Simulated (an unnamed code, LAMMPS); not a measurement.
# Molecular dynamics of glassy 72P2O5-17MgO-6Fe2O3-6ZrO2 (mol %) (105 atoms)

Wanted: a short trajectory of glassy 72P2O5-17MgO-6Fe2O3-6ZrO2 (mol %) (105 atoms) with its pair distributions.

Main program and level: unnamed code; Kohn-Sham DFT, PBE, PAW (set soft_2), plane waves.

## (1) Set-up

The cell holds 105 atoms: 26 P, 3 Mg, 2 Fe, 1 Zr and 73 O. Its edges and angles: a = 11.255 Å, b = 11.255 Å, c = 11.255 Å, α = 90.0°, β = 90.0°, γ = 90.0°. 105 atoms (26 P, 3 Mg, 2 Fe, 1 Zr, 73 O) placed at random at 2.56 g/cm³, melted at 4000 K for 10 ps at fixed volume with the Morse and Coulomb pair potential with partial charges (Pedone, Malavasi, Menziani, Cormack and Segre, J. Phys. Chem. B 110, 11780 (2006)). Quenched from 4000 K to 300 K at 10 K/ps and fixed volume, held 10 ps at zero pressure.

What the set-up can't give: The quench rate of 10 K/ps far exceeds what a furnace or splat quench reaches, so expect more defects and frozen-in strain than in a real sample. The network of bonds at the start is that of the classical potential that made the cell. Without a Hubbard term or exact exchange, open shells on Fe are likely too delocalised. Only the Γ point is sampled, in a cell whose shortest periodic width is 11 Å.

## (2) How the cell was made

A classical potential supplies the starting structure, since it reaches far longer times than DFT.

This step: classical MD, Morse and Coulomb pair potential with partial charges (Pedone, Malavasi, Menziani, Cormack and Segre, J. Phys. Chem. B 110, 11780 (2006)) (LAMMPS 22 Jul 2025 - Update 4).

in.lmp reads:

```
# melt-quench of P26Mg3Fe2Zr1O73
units metal
atom_style charge
boundary p p p
region box block 0 11.3430 0 11.3430 0 11.3430
create_box 5 box
mass 1 30.9738   # P
mass 2 24.3050   # Mg
mass 3 55.8450   # Fe
mass 4 91.2240   # Zr
mass 5 15.9990   # O
create_atoms 1 random 26 336613 NULL overlap 1.5 maxtry 2000
create_atoms 2 random 3 336620 NULL overlap 1.5 maxtry 2000
create_atoms 3 random 2 336627 NULL overlap 1.5 maxtry 2000
create_atoms 4 random 1 336634 NULL overlap 1.5 maxtry 2000
create_atoms 5 random 73 336641 NULL overlap 1.5 maxtry 2000
pair_style hybrid/overlay pedone 5.5 coul/long 8.0
pair_coeff * * coul/long
pair_coeff 1 5 pedone 0.831326 2.585833 1.800790 1   # P-O
pair_coeff 2 5 pedone 0.038908 2.281000 2.586153 5   # Mg-O
pair_coeff 3 5 pedone 0.418981 1.620376 2.382183 2   # Fe-O
pair_coeff 4 5 pedone 0.206237 2.479675 2.436997 1   # Zr-O
pair_coeff 5 5 pedone 0.042395 1.379316 3.618701 22   # O-O
set type 1 charge 3
set type 2 charge 1.2
set type 3 charge 1.8
set type 4 charge 2.4
set type 5 charge -1.2
kspace_style pppm 1.0e-4
neigh_modify delay 0 every 1 check yes
thermo_style custom step time temp pe press density
thermo_modify norm yes
timestep 0.002
thermo 100
# [... 15 lines left out ...]
fix md all nvt temp 4000 300 0.2
run 185000 post no
unfix md
thermo 1666
fix md all npt temp 300 300 0.2 iso 0 0 2
run 5000 post no
unfix md
write_dump all custom glass.dump id type xs ys zs modify sort id
```

On the command line:

```sh
> lmp -in in.lmp -log none -nocite
```

Numbers of over 12 decimals in the logs are rounded to 6 here.

What it wrote:

```text
LAMMPS (22 Jul 2025 - Update 4)
Created orthogonal box = (0 0 0) to (11.343 11.343 11.343)
Created 26 atoms
Created 3 atoms
Created 2 atoms
Created 1 atoms
Created 73 atoms
PPPM initialization ...
  G vector (1/distance) = 0.37874478
  grid = 12 12 12
  estimated relative force accuracy = 9.3543513e-05
   Step          Time           Temp          PotEng         Press         Density
         0   0              0             -1.3437037      660590.36      2.5589934
       100   0.2            0             -21.050661     -32249.634      2.5589934
       119   0.238          0             -21.140326     -27664.39       2.5589934
[... 19 lines left out ...]
[... 2 lines left out ...]
Loop on 1 MPI rank(s) for 5000 steps with 105 atoms
   Step          Time           Temp          PotEng         Press         Density
[... 12 lines left out ...]
Loop on 1 MPI rank(s) for 185000 steps with 105 atoms
   Step          Time           Temp          PotEng         Press         Density
[... 1 line left out ...]
    191590   383.18         298.47537     -21.35263       7124.2022      2.6286348
    193256   386.512        324.87372     -21.353654      4664.4895      2.6169206
    194922   389.844        254.60132     -21.353069     -3418.9175      2.5922118
    196000   392            317.24914     -21.352521     -14218.72       2.6195957
Loop on 1 MPI rank(s) for 5000 steps with 105 atoms
```

## (3) Dynamics started at 300 K

A Nosé–Hoover thermostat steers the temperature while disturbing the dynamics little. The time step is 1.0 fs.

input.yaml reads:

```yaml
crystal:
  lattice:
    - [11.25485, 0.0, 0.0]
    - [0.0, 11.25485, 0.0]
    - [0.0, 0.0, 11.25485]
  atoms:
    - { symbol: P, position: [0.39222, 0.56756, 0.3207] }
    - { symbol: P, position: [0.99828, 0.98853, 0.09734] }
    - { symbol: P, position: [0.21264, 0.11238, 0.71406] }
    - { symbol: P, position: [0.75555, 0.30847, 0.17375] }
    - { symbol: P, position: [0.61653, 0.05528, 0.53472] }
    - { symbol: P, position: [0.38912, 0.1499, 0.94631] }
    - { symbol: P, position: [0.39587, 0.9246, 0.63294] }
    - { symbol: P, position: [0.20962, 0.3535, 0.58458] }
    - { symbol: P, position: [0.04986, 0.6286, 0.33835] }
    - { symbol: P, position: [0.41971, 0.49578, 0.99767] }
    - { symbol: P, position: [0.64581, 0.7879, 0.891] }
    - { symbol: P, position: [0.64639, 0.48173, 0.35798] }
    - { symbol: P, position: [0.94441, 0.3137, 0.53089] }
    - { symbol: P, position: [0.79639, 0.70131, 0.43291] }
    - { symbol: P, position: [0.02194, 0.38138, 0.20913] }
    - { symbol: P, position: [0.319, 0.79862, 0.1918] }
    - { symbol: P, position: [0.52164, 0.58048, 0.76072] }
    - { symbol: P, position: [0.82072, 0.63132, 0.03529] }
    - { symbol: P, position: [0.01115, 0.04729, 0.48484] }
    - { symbol: P, position: [0.09862, 0.72698, 0.0407] }
    - { symbol: P, position: [0.97437, 0.12207, 0.85693] }
    - { symbol: P, position: [0.11296, 0.79394, 0.77722] }
    - { symbol: P, position: [0.64587, 0.23239, 0.92945] }
    - { symbol: P, position: [0.19703, 0.02967, 0.28234] }
    - { symbol: P, position: [0.1457, 0.46198, 0.98481] }
    - { symbol: P, position: [0.52196, 0.93908, 0.07523] }
    - { symbol: Mg, position: [0.65371, 0.33149, 0.63408] }
    - { symbol: Mg, position: [0.84945, 0.38998, 0.82759] }
    - { symbol: Mg, position: [0.30237, 0.29231, 0.29794] }
    - { symbol: Fe, position: [0.27968, 0.65205, 0.58595], spin: -5.0 }
    - { symbol: Fe, position: [0.76468, 0.00758, 0.27927], spin: -5.0 }
    - { symbol: Zr, position: [0.84597, 0.8919, 0.6776] }
    - { symbol: O, position: [0.686, 0.1055, 0.92911] }
    - { symbol: O, position: [0.60323, 0.51224, 0.68431] }
    - { symbol: O, position: [0.63198, 0.06722, 0.40388] }
    - { symbol: O, position: [0.1312, 0.5898, 0.03983] }
    - { symbol: O, position: [0.89643, 0.37465, 0.42218] }
    - { symbol: O, position: [0.29536, 0.11661, 0.28712] }
    - { symbol: O, position: [0.12583, 0.7375, 0.90015] }
    - { symbol: O, position: [0.76816, 0.18771, 0.22891] }
    - { symbol: O, position: [0.87766, 0.97176, 0.14444] }
    - { symbol: O, position: [0.31398, 0.03685, 0.64695] }
    - { symbol: O, position: [0.5049, 0.21647, 0.91331] }
    - { symbol: O, position: [0.46721, 0.50888, 0.86737] }
    - { symbol: O, position: [0.95404, 0.17476, 0.51706] }
    - { symbol: O, position: [0.50717, 0.9726, 0.56788] }
    - { symbol: O, position: [0.56459, 0.86023, 0.97216] }
    - { symbol: O, position: [0.11947, 0.09075, 0.59809] }
    - { symbol: O, position: [0.23166, 0.47542, 0.63311] }
    - { symbol: O, position: [0.3164, 0.21973, 0.02881] }
    - { symbol: O, position: [0.71927, 0.85113, 0.8023] }
    - { symbol: O, position: [0.11625, 0.02751, 0.39258] }
    - { symbol: O, position: [0.48736, 0.40252, 0.05904] }
    - { symbol: O, position: [0.3174, 0.12131, 0.83129] }
    - { symbol: O, position: [0.42728, 0.60991, 0.05972] }
    - { symbol: O, position: [0.68894, 0.40112, 0.25459] }
    - { symbol: O, position: [0.61814, 0.39972, 0.45792] }
    - { symbol: O, position: [0.61409, 0.97502, 0.15718] }
    - { symbol: O, position: [0.91843, 0.24224, 0.87422] }
    - { symbol: O, position: [0.42937, 0.86, 0.14576] }
    - { symbol: O, position: [0.97801, 0.79658, 0.76303] }
    - { symbol: O, position: [0.35326, 0.69093, 0.2684] }
    - { symbol: O, position: [0.16366, 0.91924, 0.78428] }
    - { symbol: O, position: [0.08901, 0.44161, 0.86577] }
    - { symbol: O, position: [0.79065, 0.59918, 0.1596] }
    - { symbol: O, position: [0.07669, 0.3461, 0.54914] }
    - { symbol: O, position: [0.82529, 0.52261, 0.95875] }
    - { symbol: O, position: [0.79454, 0.74362, 0.56081] }
    - { symbol: O, position: [0.52832, 0.53775, 0.30505] }
    - { symbol: O, position: [0.28264, 0.46067, 0.98648] }
    - { symbol: O, position: [0.44294, 0.03883, 0.01895] }
    - { symbol: O, position: [0.08959, 0.39279, 0.08801] }
    - { symbol: O, position: [0.98662, 0.07117, 0.98605] }
    - { symbol: O, position: [0.72569, 0.58639, 0.39677] }
    - { symbol: O, position: [0.2734, 0.3113, 0.47252] }
    - { symbol: O, position: [0.44424, 0.8813, 0.74798] }
    - { symbol: O, position: [0.2323, 0.24876, 0.6747] }
    - { symbol: O, position: [0.14649, 0.63193, 0.43044] }
    [... 21 atom lines left out ...]
    - { symbol: O, position: [0.08377, 0.28249, 0.28017] }
    - { symbol: O, position: [0.3168, 0.47129, 0.26651] }
    - { symbol: O, position: [0.91052, 0.02962, 0.78262] }
    - { symbol: O, position: [0.72719, 0.99322, 0.5815] }
    - { symbol: O, position: [0.42232, 0.63448, 0.69482] }
    - { symbol: O, position: [0.17308, 0.72415, 0.68227] }
magnetization:
  spin_polarized: true
kpoints:
  mp_grid: { grid: [1, 1, 1] }
hamiltonian:
  xc: pbe
scf:
  occupations: { method: gaussian, width: 0.05 }
output:
  forces: true
  stress: true
md:
  timestep: 1.0
  n_steps: 86
  ensemble: nvt_nose_hoover
  temperature: 300
  initial_velocities: maxwell_boltzmann
  seed: 2062
```

On the command line:

```sh
> dft run input.yaml --threads 8 --pin off --max-ram 15872MiB --backend cpu --events-out ev --progress --plain --runs-dir out
```

What it wrote:

```text
Warning: md: disabling space-group detection — thermal motion breaks the input geometry's symmetry, so no spatial operation reduces the k-mesh or symmetrises the density; time reversal is kept, so that k and −k are solved as one point where they differ and the mesh holds both, and exact exchange and, on two spinor components, a DFT+U term hold to it where the run has them: [...]
Warning: output.stress: scf.convergence.dr2_threshold = 1e-7 eV (the SCF's general default) is looser than the 1.05e-8 eV advised for a printed stress (1e-10 eV for each atom of the cell: 105). What an SCF threshold leaves in a stress goes as its square root, and in the free energy as the threshold itself, and one threshold admits the most on a small cell: [...]
Engine: dft, x86_64-unknown-linux-gnu
Pseudopotentials: kind: paw
Pseudopotential: P, paw, valence charge 5, recommended cutoff 420 eV (normal), P.paw
Pseudopotential: Mg, paw, valence charge 10, recommended cutoff 420 eV (normal), Mg.paw
Pseudopotential: Fe, paw, valence charge 16, recommended cutoff 420 eV (normal), Fe.paw
Pseudopotential: Zr, paw, valence charge 12, recommended cutoff 420 eV (normal), Zr.paw
Pseudopotential: O, paw, valence charge 6, recommended cutoff 420 eV (normal), O.paw
[... 5 lines on functional and potentials left out ...]
Crystal: 105 atoms, lattice volume = 1425.670 Å³
Basis set: ecut = 420 eV, 27825 PW (Γ), exchange–correlation on 160×160×160 points (8 copies of the dense FFT grid, shifted against one another)
Bands: 431, of which v1, the nominal top of the filled ones, is band 321 counted from 1 (320 counted from 0)
Symmetry: 1 space group operations
k-points: 1
[... 11 lines on functional and potentials left out ...]
Initial density: superposition of atomic densities (chi_scale 0.1, normalization cell, long waves kept (reshape's long-wave potential 0.79 eV rms))
Starting moments: Σ|m| = 10 μB on 2 of 105 sites
Initial wavefunctions: pseudopotential atomic-orbital guess
Functional: x = pbe(κ = 0.804, μ = 0.219515), c = pbe(β = 0.066725)
SCF iter   1: F=—  HF=-80117.971017 eV  |F-HF|=—  |Δ(HF+E_count)|=         —  Δρ=1.62e-1 (↑1.62e-1 ↓5.86e-2)  dr2=8.51e2  dr2_m=6.51e1  M=-0.014 μB ∫|m|=0.813 μB  β_m=0.30  ethr=3.10e-3  ⟨swp⟩=6.0  Hψ=3764  notcnv=0  defer=186
preconditioner: auto → Resta (q_TF=auto, 2.389 Å⁻¹)  ε∞=3.0  [insulator: Δε(μ)=0.093 eV  Ē_g=16.767 eV  σ=0.050 eV  W_gap=0.81  n_scr=340 (ndim 8)  ℏωp=24.0 eV  f_vac=0.136  D(μ)=24.08/eV (n_scr^D=122)  ε∞_Penn≈3.0]
spin=Collinear: Resta preconditioning applied to the charge; magnetization (m = ρ↑ − ρ↓) channel mixes plain (no charge-response kernel on spin).
SCF iter   2: F=—  HF=-80100.506584 eV  |F-HF|=—  |Δ(HF+E_count)|=    1.75e1  Δρ=1.60e-1 (↑6.91e-2 ↓1.60e-1)  dr2=1.06e3  dr2_m=3.40e1  M=-0.000 μB ∫|m|=0.450 μB  β_m=0.30  ethr=3.10e-3  ⟨swp⟩=4.5  Hψ=2295  notcnv=0  defer=200
SCF iter   3: F=—  HF=-80020.575227 eV  |F-HF|=—  |Δ(HF+E_count)|=    7.99e1  Δρ=6.72e-2 (↑6.72e-2 ↓4.58e-2)  dr2=2.47e2  dr2_m=3.36e0  M=-3.587 μB ∫|m|=4.183 μB  β_m=0.30  ethr=3.10e-3  ⟨swp⟩=4.0  Hψ=1972  notcnv=0  defer=210
SCF iter   4: F=—  HF=-80014.672884 eV  |F-HF|=—  |Δ(HF+E_count)|=    5.90e0  Δρ=5.54e-2 (↑5.54e-2 ↓2.99e-2)  dr2=5.24e1  dr2_m=1.35e1  M=-9.380 μB ∫|m|=9.417 μB  β_m=1.00  ethr=3.10e-3  ⟨swp⟩=4.0  Hψ=1691  notcnv=0  defer=202
SCF iter   5: F=—  HF=-80007.007626 eV  |F-HF|=—  |Δ(HF+E_count)|=    7.67e0  Δρ=2.88e-2 (↑2.50e-2 ↓2.88e-2)  dr2=4.05e1  dr2_m=1.51e0  M=-8.000 μB ∫|m|=8.196 μB  β_m=0.30  ethr=3.10e-3  ⟨swp⟩=3.0  Hψ=1660  notcnv=0  defer=202
SCF iter   6: F=—  HF=-80010.974232 eV  |F-HF|=—  |Δ(HF+E_count)|=    3.97e0  Δρ=6.31e-2 (↑6.02e-2 ↓6.31e-2)  dr2=2.23e2  dr2_m=1.45e1  M=-4.000 μB ∫|m|=4.585 μB  β_m=0.30  ethr=3.10e-3  ⟨swp⟩=3.5  Hψ=1656  notcnv=0  defer=204
[...]
md step    17: t =    17.00 fs  T =   601.0 K  F+E_penalty+E_count = -80009.61048822 eV  E_kin = 8.079837 eV  conserved = -80001.43731802 eV  P_inst = -1.7389 GPa  (5 SCF iters)
md step    19: t =    19.00 fs  T =   589.1 K  F+E_penalty+E_count = -80009.48812928 eV  E_kin = 7.919477 eV  conserved = -80001.43798579 eV  P_inst = -2.5601 GPa  (4 SCF iters)
md step    21: t =    21.00 fs  T =   571.5 K  F+E_penalty+E_count = -80009.29471666 eV  E_kin = 7.682239 eV  conserved = -80001.43939447 eV  P_inst = -3.3807 GPa  (4 SCF iters)
md step    23: t =    23.00 fs  T =   541.9 K  F+E_penalty+E_count = -80008.94364459 eV  E_kin = 7.284896 eV  conserved = -80001.43966032 eV  P_inst = -4.0861 GPa  (4 SCF iters)
md step    25: t =    25.00 fs  T =   499.2 K  F+E_penalty+E_count = -80008.41491141 eV  E_kin = 6.710486 eV  conserved = -80001.43806337 eV  P_inst = -4.5875 GPa  (5 SCF iters)
[...]
md step    79: t =    79.00 fs  T =   563.6 K  F+E_penalty+E_count = -80010.87216342 eV  E_kin = 7.577095 eV  conserved = -80001.44076213 eV  P_inst = -1.7374 GPa  (5 SCF iters)
md step    81: t =    81.00 fs  T =   577.8 K  F+E_penalty+E_count = -80011.12596866 eV  E_kin = 7.766840 eV  conserved = -80001.44286112 eV  P_inst = -2.1492 GPa  (4 SCF iters)
md step    83: t =    83.00 fs  T =   578.8 K  F+E_penalty+E_count = -80011.20473354 eV  E_kin = 7.781274 eV  conserved = -80001.44302099 eV  P_inst = -2.4311 GPa  (5 SCF iters)
md step    85: t =    85.00 fs  T =   566.0 K  F+E_penalty+E_count = -80011.09587075 eV  E_kin = 7.608935 eV  conserved = -80001.44155298 eV  P_inst = -2.5835 GPa  (5 SCF iters)
md step    86: t =    86.00 fs  T =   556.3 K  F+E_penalty+E_count = -80010.99613556 eV  E_kin = 7.477721 eV  conserved = -80001.44074770 eV  P_inst = -2.6199 GPa  (10 SCF iters)
SCF converged after 10 iterations
Magnetization: -9.9994 μB (316.0003 up, 325.9997 down)
Absolute magnetization: 10.1152 μB (∫|ρ↑−ρ↓|, with the PAW one-centre terms)
Spin contamination: 0.0102 ħ² per cell (⟨S²⟩ above its minimum at these occupations)
Per-site moments (μB) at R_I (Å): [(-0.00448188, 0.614314), (-0.000833938, 0.585151), (-0.000645292, 0.625578), (-0.0027101, 0.607602), (-0.00384187, [...]
Free energy (F): -80010.996136 eV
Harris-Foulkes:  -80010.996136 eV  (|F-HF|=3.45e-9)
Internal energy: -80010.995959 eV  (E = F + TS)
E sigma→0 (E₀):  -80010.996047 eV
Entropy (-TS):   -0.000177 eV (-0.002 meV/atom)
Fermi energy:    3.617038 eV
--- Per-component energies (eV) ---
  E_band       = -5224.208690
  E_kinetic    = 16136.561606
  E_local      = -55647.038379  (includes V_loc(G=0)·N_el)
  E_nonlocal   = 5098.243888
  E_hartree    = 20935.798074
  E_xc         = -7489.467788
  E_vxc        = -9085.385675  (∫ρ·V_xc dr)
  E_paw        = -32932.014514  (= ΣΔE_a)
  E_vpaw       = -3598.369354  (= ΣTr[D̂ρ^β])
  E_aug_tail   = 0.184792  (compensation charges beyond the density's cutoff)
  E_ewald      = -26113.263637
  E_smearing   = -0.000177  (= −TS)
  E_closure    = -0.000000  (closes the sum)
  Σ components = -80010.996136   (vs F -80010.996136, Δ=0.00e0)
--- Forces (eV/Å), atoms counted from 1 ---
  atom   1  P      0.69353870     1.24534952    -0.57636250
  atom   2  P      4.38808720     0.01614430    -0.50325691
  atom   3  P      0.26322077     0.19147487     0.66212512
  atom   4  P     -0.34670072     1.46403732     1.42442082
  atom   5  P      0.97782664     0.58706566    -0.15892486
  atom   6  P      0.92181381     1.02049396     1.96030487
  atom   7  P      0.38880157     0.79545440     1.17926330
  atom   8  P      0.03874370    -0.07659991     0.99052342
  atom   9  P     -1.70643803    -0.90592011     0.74957316
  atom  10  P     -0.28793914    -0.55036350    -2.59396515
  atom  11  P     -0.73424502    -3.48694067     1.47195702
  atom  12  P      0.79058893    -0.25190076    -0.55422612
  atom  13  P     -0.50264072     1.04824472    -0.78493178
  atom  14  P      0.64025521    -1.48502829    -2.10243151
[...]
atom 104  O      0.23625063    -0.10905645    -0.48311968
  atom 105  O      0.65291686    -0.64164224     0.19115901
  max |Σ_I F_I| component: 3.89e-5 eV/Å
--- Stress (GPa, compression-positive) ---
       -3.621468      -0.104377      -1.629840
       -0.104376      -2.388442      -1.784462
       -1.629836      -1.784458      -3.546695
  P = ⅓ Tr σ = -3.1855 GPa (-31.855 kbar)
--- MD trajectory: 86 steps, t = 0.0 → 86.0 fs ---
  final state: T = 556.3 K   F+E_penalty+E_count = -80010.99613556 eV   E_kin = 7.477721 eV
  conserved energy: peak-to-peak 1.482e-2 eV (1.411e-4 eV/atom) over 86.0 fs
```

Wall time 11 min (8 threads of Intel Xeon Platinum 8488C (Sapphire Rapids), shared host); peak memory 3.9 GiB.

Reading the cycles: dr2 is the Hartree energy of the density residual (eV), the measure of convergence; HF is the Harris–Foulkes estimate of the energy, which meets the free energy F at convergence.

The program notes that the SCF threshold is loose for the stress and it switched symmetry off.

Rows from the run:

```
time (fs)  T (K)  potential (meV/atom)  conserved (meV/atom)
      0.0    300                   0.0                  0.00
      6.0    431                 -16.8                 -0.07
     11.0    588                 -37.2                 -0.13
     17.0    601                 -39.5                 -0.08
     23.0    542                 -33.2                 -0.10
     29.0    409                 -17.3                 -0.03
     34.0    407                 -18.1                 -0.03
     40.0    544                 -37.2                 -0.13
     46.0    563                 -41.5                 -0.07
     52.0    590                 -47.1                 -0.13
     57.0    533                 -41.5                 -0.09
     63.0    491                 -37.9                 -0.07
     69.0    541                 -45.9                 -0.13
     75.0    535                 -46.7                 -0.08
     80.0    572                 -52.9                 -0.12
     86.0    556                 -52.7                 -0.11
```

Mean square displacement from the first frame to the last: P 0.050 Å², Mg 0.18 Å², Fe 0.056 Å², Zr 0.023 Å², O 0.12 Å².

(Continued in part 2 of 3.)

[Logs are printed without paths, hosts, clocks, repeated set-up lines and the standing remarks that a program may print on its own settings, such as how far it seeks lower states.]

[Hosts, paths, dates, database ids (printed as entryN), source tags and the programs' standing remarks are cut or masked in the printed files.]
